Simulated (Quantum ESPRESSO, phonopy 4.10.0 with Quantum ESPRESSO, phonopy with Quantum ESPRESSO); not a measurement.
# KF (Carobbiite): linear response and finite displacements, part 4 of 4

Aim: phonons of KF (Carobbiite) by perturbation theory and by displaced supercells.

Quantum ESPRESSO 7.5; DFT PBE, scalar-relativistic, plane waves, GBRV ultrasoft pseudopotentials.

So far. Step 9 (Zone-centre analysis): The rule moves no optical mode by more than 0.1 cm⁻¹. Step 12 (The LO-TO splitting (1 0 0)): The field moves one mode, from 170 to 305 cm⁻¹; the others stay. The relaxed cell has a = 5.398 Å (conventional setting).

### 16. From forces to phonons

Forces over shifts give the constants, and symmetry fills in the rest; only wavevectors that fit the supercell are exact.

This step: DFT PBE, scalar-relativistic, plane waves, GBRV ultrasoft pseudopotentials (phonopy 4.10.0 with Quantum ESPRESSO 7.5).

Contents of phonons.py:

```python
import numpy as np
from ase.io import read
from phonopy import Phonopy
from phonopy.structure.atoms import PhonopyAtoms

cell = PhonopyAtoms(symbols=['K', 'F'],
                    cell=[[-2.69908669, 0.0, 2.69908669], [0.0, 2.69908669, 2.69908669], [-2.69908669, 2.69908669, 0.0]],
                    scaled_positions=[[0.0, 0.0, 0.0], [0.5, 0.5, 0.5]])
ph = Phonopy(cell, supercell_matrix=np.diag([2, 2, 2]), primitive_matrix=np.eye(3))
ph.generate_displacements(distance=0.02)
n = len(ph.supercells_with_displacements)
print('displaced supercells:', n, 'of', len(ph.supercell), 'atoms')
forces = np.array([read(f'disp-{i + 1:03d}.out', format='espresso-out').get_forces() for i in range(n)])
ph.forces = forces - forces.mean(axis=1, keepdims=True)
ph.produce_force_constants()
ph.symmetrize_force_constants()
ph.run_mesh([2, 2, 2], is_gamma_center=True)
m = ph.get_mesh_dict()
for q, w, f in zip(m['qpoints'], m['weights'], m['frequencies']):
    print('q', np.round(q, 4), 'weight', w, 'THz', np.round(f, 3))
ph.run_mesh([15, 15, 15], is_gamma_center=True)
ph.run_thermal_properties(temperatures=[100, 300, 600, 900], cutoff_frequency=0.05)
for t, F, S, C in zip(*ph.thermal_properties.thermal_properties):
    print(f'T {t:.0f} K  F {F:.3f} kJ/mol  S {S:.3f} J/K/mol  Cv {C:.3f} J/K/mol')
```

Run with:

```
$ python phonons.py
```

Output:

```text
<dir> DeprecationWarning: get_mesh_dict() is deprecated. Use the mesh property to access the Mesh result object; its qpoints, weights, frequencies, eigenvectors, and group_velocities attributes replace the dict keys.
  m = ph.get_mesh_dict()
displaced supercells: 2 of 16 atoms
q [0. 0. 0.] weight 1 THz [-0.   -0.    0.    5.11  5.11  5.11]
q [-0.5  0.   0. ] weight 4 THz [3.194 3.194 4.769 4.769 5.686 7.48 ]
q [-0.5 -0.5  0. ] weight 3 THz [2.708 2.708 4.951 5.348 5.348 5.886]
T 100 K  F 4.701 kJ/mol  S 22.538 J/K/mol  Cv 33.682 J/K/mol
T 300 K  F -5.071 kJ/mol  S 69.166 J/K/mol  Cv 47.553 J/K/mol
T 600 K  F -31.425 kJ/mol  S 102.856 J/K/mol  Cv 49.282 J/K/mol
T 900 K  F -65.490 kJ/mol  S 122.914 J/K/mol  Cv 49.613 J/K/mol
```

This step gave:

| Item | Value |
| --- | --- |
| mean frequency | 154.8 cm⁻¹ |
| Debye temperature (second moment) | 303 K |
| logarithmic mean frequency | 145.8 cm⁻¹ |
| lowest mode on the q mesh (acoustic ones at the zone centre apart) | 90.33 cm⁻¹ |
| zero-point energy per atom | 28.8 meV |
| vibrational entropy at 300 K | 34.49 J/(mol atoms K) |

No LO-TO term; unit eigenvectors of the mass-weighted matrix. The modes at Γ (shares of kinetic energy by element, %):

| mode | frequency (cm⁻¹) | symmetry | K % | F % |
| --- | --- | --- | --- | --- |
| 1 | 0.0 | T1u | 67 | 33 |
| 2 | 0.0 | T1u | 67 | 33 |
| 3 | 0.0 | T1u | 67 | 33 |
| 4 | 170.4 | T1u | 33 | 67 |
| 5 | 170.4 | T1u | 33 | 67 |
| 6 | 170.4 | T1u | 33 | 67 |

Frequencies (cm⁻¹) at each irreducible wavevector; negative means imaginary. Frequencies by wavevector:

| q (fractions) | star | mode 1 | mode 2 | mode 3 | mode 4 | mode 5 | mode 6 |
| --- | --- | --- | --- | --- | --- | --- | --- |
| 0 0 0 | 1 | 0 | 0 | 0 | 170.4 | 170.4 | 170.4 |
| -0.5 0 0 | 4 | 106.5 | 106.5 | 159.1 | 159.1 | 189.7 | 249.5 |
| -0.5 -0.5 0 | 3 | 90.33 | 90.33 | 165.2 | 178.4 | 178.4 | 196.3 |

Phonopy, LO-TO term from ph.x's tensors. Phonon branches along the path, in cm⁻¹:

| point | branch 1 | branch 2 | branch 3 | branch 4 | branch 5 | branch 6 |
| --- | --- | --- | --- | --- | --- | --- |
| Γ | 0 | 0 | 0 | 170 | 170 | 305 |
| halfway | 70 | 70 | 132 | 179 | 179 | 255 |
| X | 90 | 90 | 165 | 178 | 178 | 196 |
| halfway | 92 | 107 | 161 | 176 | 182 | 196 |
| U | 97 | 139 | 149 | 169 | 191 | 194 |
| jump to K | 97 | 139 | 149 | 169 | 191 | 194 |
| halfway | 84 | 91 | 132 | 154 | 184 | 268 |
| Γ | 0 | 0 | 0 | 170 | 170 | 305 |
| halfway | 74 | 74 | 118 | 166 | 166 | 286 |
| L | 106 | 106 | 159 | 159 | 190 | 250 |
| halfway | 107 | 120 | 164 | 168 | 179 | 223 |
| W | 128 | 134 | 134 | 171 | 190 | 190 |
| halfway | 105 | 109 | 157 | 176 | 183 | 195 |
| X | 90 | 90 | 165 | 178 | 178 | 196 |

The phonon branches as a text plot (rows in cm⁻¹):

```
    298 |***                       ********
    286 |   **                    *        ***
    273 |     *                 **            *
    260 |      *               *               **
    247 |                                        ****
    235 |       *             *                      *
    222 |        *           *                        *
    209 |         *         *                          *
    197 |          ***********                          ** ******
    184 |     ************    *****              ****************
    171 |*****     *** ***         **********  **    **********
    159 |        **   *** ***** ***          ***********     ****
    146 |       *        ***  **              *         **  *
    133 |      *         *  *   *            *          ****
    121 |     *         *    *   *          *        *****  *
    108 |              *    ***                 ********     **
     95 |    *      ********   ** *        *  **              ***
     82 |       ****            **        *  *
     70 |   *  *                 ***        *
     57 |    **                   *      ***
     44 |  **                      **   **
     32 |  *                        *** *
     19 | *                          **
      6 |*                             *
         Γ           X  U|K            Γ         L        W     X
```

Phonopy on the run's constants, 19x19x19 mesh, Gaussian sigma 2.4 cm-1. Table of phonon density of states by wavenumber; read off at these points; values in 1/cm⁻¹/cell:

| wavenumber (cm⁻¹) | F | K |
| --- | --- | --- |
| -10.0 | 0 | 0 |
| 0.0 | 2.0e-5 | 4.8e-5 |
| 10.0 | 5.7e-6 | 5.7e-6 |
| 20.0 | 1.4e-4 | 2.9e-4 |
| 30.0 | 5.4e-4 | 0.00116 |
| 40.0 | 6.4e-4 | 0.00145 |
| 50.0 | 0.00112 | 0.00261 |
| 60.0 | 0.00163 | 0.00421 |
| 70.0 | 0.00260 | 0.00734 |
| 80.0 | 0.0038 | 0.0120 |
| 90.0 | 0.00733 | 0.0251 |
| 92.6 | 0.00851 | 0.0301 |
| 100.0 | 0.00801 | 0.0412 |
| 105.1 | 0.0067 | 0.0558 |
| 110.0 | 0.00449 | 0.0378 |
| 120.0 | 0.00335 | 0.0221 |
| 130.0 | 0.00290 | 0.0151 |
| 140.0 | 0.00203 | 0.00919 |
| 150.0 | 0.0164 | 0.0237 |
| 155.4 | 0.0342 | 0.0279 |
| 160.0 | 0.0423 | 0.0251 |
| 170.0 | 0.0529 | 0.0268 |
| 180.0 | 0.0504 | 0.0242 |
| 190.0 | 0.0215 | 0.00555 |
| 200.0 | 0.0146 | 6.1e-4 |
| 210.0 | 0.0119 | 5.3e-4 |
| 220.0 | 0.0106 | 7.5e-4 |
| 230.0 | 0.00992 | 0.00101 |
| 240.0 | 0.00929 | 0.00122 |
| 250.0 | 0.00851 | 0.00153 |
| 260.0 | 0.00657 | 0.00182 |
| 270.0 | 0.00547 | 0.00188 |
| 280.0 | 0.00371 | 0.00145 |
| 290.0 | 0.00252 | 0.00110 |
| 300.0 | 0.00133 | 6.2e-4 |
| 310.0 | 4.3e-6 | 2.9e-6 |

Harmonic thermodynamic functions per atom, summed over the density of states scaled to three modes an atom; melting is ignored. Thermodynamic functions:

| T (K) | F_vib (meV/atom) | S (J/mol-atom/K) | C_V (J/mol-atom/K) |
| --- | --- | --- | --- |
| 0 | 28.8 | 0 | 0 |
| 50 | 28.4 | 2.953 | 7.23 |
| 100 | 24.75 | 11.3 | 16.7 |
| 200 | 5.38 | 25.12 | 22.34 |
| 300 | -25.79 | 34.49 | 23.73 |
| 400 | -65.27 | 41.4 | 24.25 |
| 500 | -111.1 | 46.84 | 24.49 |
| 600 | -162 | 51.31 | 24.63 |
| 700 | -217.2 | 55.12 | 24.71 |
| 800 | -276.1 | 58.42 | 24.77 |
| 900 | -338.2 | 61.34 | 24.8 |
| 1000 | -403.1 | 63.96 | 24.83 |

The path and the densities of states were interpolated afterwards from the same force constants, with ph.x's ε∞ and Born charges for the LO-TO term.

### 17. The two compared: QE ph.x and QE displaced cells

Worked out from the results:

* root-mean-square difference: 0.09 cm⁻¹
* largest difference: 0.19 cm⁻¹
* root-mean-square difference on the path: 0.1 cm⁻¹
* largest difference on the path: 0.2 cm⁻¹

The 12 of 15 modes that differ most. Frequencies side by side:

| q (reciprocal lattice) | mode | QE ph.x (cm⁻¹) | QE displaced cells (cm⁻¹) |
| --- | --- | --- | --- |
| 0 0 0 | 4 | 170.4 | 170.4 |
| 0 0 0 | 5 | 170.4 | 170.4 |
| 0 0 -0.5 | 3 | 159.2 | 159.1 |
| 0 0 -0.5 | 4 | 159.2 | 159.1 |
| 0 0 -0.5 | 5 | 189.6 | 189.7 |
| 0 0 -0.5 | 6 | 249.6 | 249.5 |
| 0 -0.5 -0.5 | 1 | 90.37 | 90.33 |
| 0 -0.5 -0.5 | 2 | 90.37 | 90.33 |
| 0 -0.5 -0.5 | 3 | 165.1 | 165.2 |
| 0 -0.5 -0.5 | 4 | 178.5 | 178.4 |
| 0 -0.5 -0.5 | 5 | 178.5 | 178.4 |
| 0 -0.5 -0.5 | 6 | 196.5 | 196.3 |

The two runs side by side. Further quantities:

| quantity | QE ph.x | QE displaced cells |
| --- | --- | --- |
| CPU time (s, shared host) | 230 | 450 |

The interpolated bands of the two lie on top of each other.

At the solved wavevectors the largest difference (acoustic modes at Γ apart) is 0.08 % of the highest mode.

### 18. Results

```
space group after relaxation                                       : Fm-3m
volume per atom                                                    : 19.7 Å³
gap on the k-mesh                                                  : 6.02 eV
highest optical zone-centre mode (no LO-TO term)                   : 170.4 cm⁻¹
highest mode moved by the LO-TO term                               : 304.6 cm⁻¹
mean high-frequency dielectric constant                            : 1.96
largest Born charge in size (third of the trace)                   : 1.13 e
mean static dielectric constant                                    : 6.26
q mesh                                                             : 2×2×2
lowest mode on the q mesh (acoustic ones at the zone centre apart) : 90.4 cm⁻¹
zero-point energy per atom                                         : 28.8 meV
heat capacity at 300 K                                             : 23.7 J/(mol atoms K)
vibrational entropy at 300 K                                       : 34.4 J/(mol atoms K)
imaginary modes on the q mesh                                      : none
```

What this shows: QE ph.x and QE displaced cells agree to 0.19 cm⁻¹ (0.08 % of the highest mode compared) on all solved modes but the acoustic ones at Γ, without the LO-TO term. KF (Carobbiite) is dynamically stable on the 2×2×2 mesh; its spectrum reaches 305 cm⁻¹. At the PBE level the optical modes of KF (Carobbiite) at the zone centre (no LO-TO term) lie at 170 cm⁻¹. Along the directions run, the highest mode that the macroscopic field moves lies at 305 cm⁻¹. Lattice motion raises the mean dielectric constant from 1.960 to 6.260. The Born charge of F is -1.132 e against a formal charge of -1, somewhat above it. The Lyddane-Sachs-Teller relation holds: (ωLO/ωTO)² is 3.19 and ε₀/ε∞ is 3.19. These are harmonic frequencies at zero temperature: anharmonic shifts and linewidths and thermal expansion are left out. The q mesh stands for a supercell only 7.6 Å across, so branches between the solved wavevectors are rough.

Measured cost of this study's runs, whether or not they are used above (PBE, KF, cutoff 45 Ry), on shared hosts:

| program | run | atoms | k-mesh | q-mesh | supercell | hardware | runs | wall time |
| --- | --- | --- | --- | --- | --- | --- | --- | --- |
| Quantum ESPRESSO's pw.x | SCF | 2 | 6×6×6 | – | – | 2 MPI ranks of Arm Neoverse V2 | 2 | 2.8 to 3.5 s each |
| Quantum ESPRESSO's pw.x | cell relaxation | 2 | 6×6×6 | – | – | 2 MPI ranks of Arm Neoverse V2 | 1 | 18 s |
| Quantum ESPRESSO's ph.x | phonons by linear response | 2 | 6×6×6 | 2×2×2 | – | 2 MPI ranks of Arm Neoverse V2 | 1 | 1.8 min |
| Quantum ESPRESSO's q2r.x | real-space force constants | 2 | 6×6×6 | 2×2×2 | – | 1 thread of Arm Neoverse V2 | 1 | 0.48 s |
| Quantum ESPRESSO's matdyn.x | phonon dispersion | 2 | 6×6×6 | 2×2×2 | – | 1 thread of Arm Neoverse V2 | 2 | 0.51 to 0.53 s each |
| Quantum ESPRESSO's matdyn.x | phonon density of states | 2 | 6×6×6 | 2×2×2 | – | 1 thread of Arm Neoverse V2 | 1 | 2.2 s |
| Quantum ESPRESSO's dynmat.x | zone-centre modes, IR and Raman | 2 | 6×6×6 | – | – | 1 thread of Arm Neoverse V2 | 3 | 0.47 s each |
| Quantum ESPRESSO's pw.x | SCF | 16 in the unit cell | 3×3×3 | – | 2×2×2 | 1 thread of Arm Neoverse V2 | 2 | 3.6 to 3.9 min each |

Each time is that of one step. Some steps read the files of earlier runs, which need not all be listed here.

[Host names and launcher messages were left out of these logs when they were recorded.]

[Logs are printed without paths, hosts, clocks, repeated set-up lines and the standing remarks that a program may print on its own settings, such as how far it seeks lower states.]

[Hosts, paths, dates, database ids (printed as entryN), source tags and the programs' standing remarks are cut or masked in the printed files.]
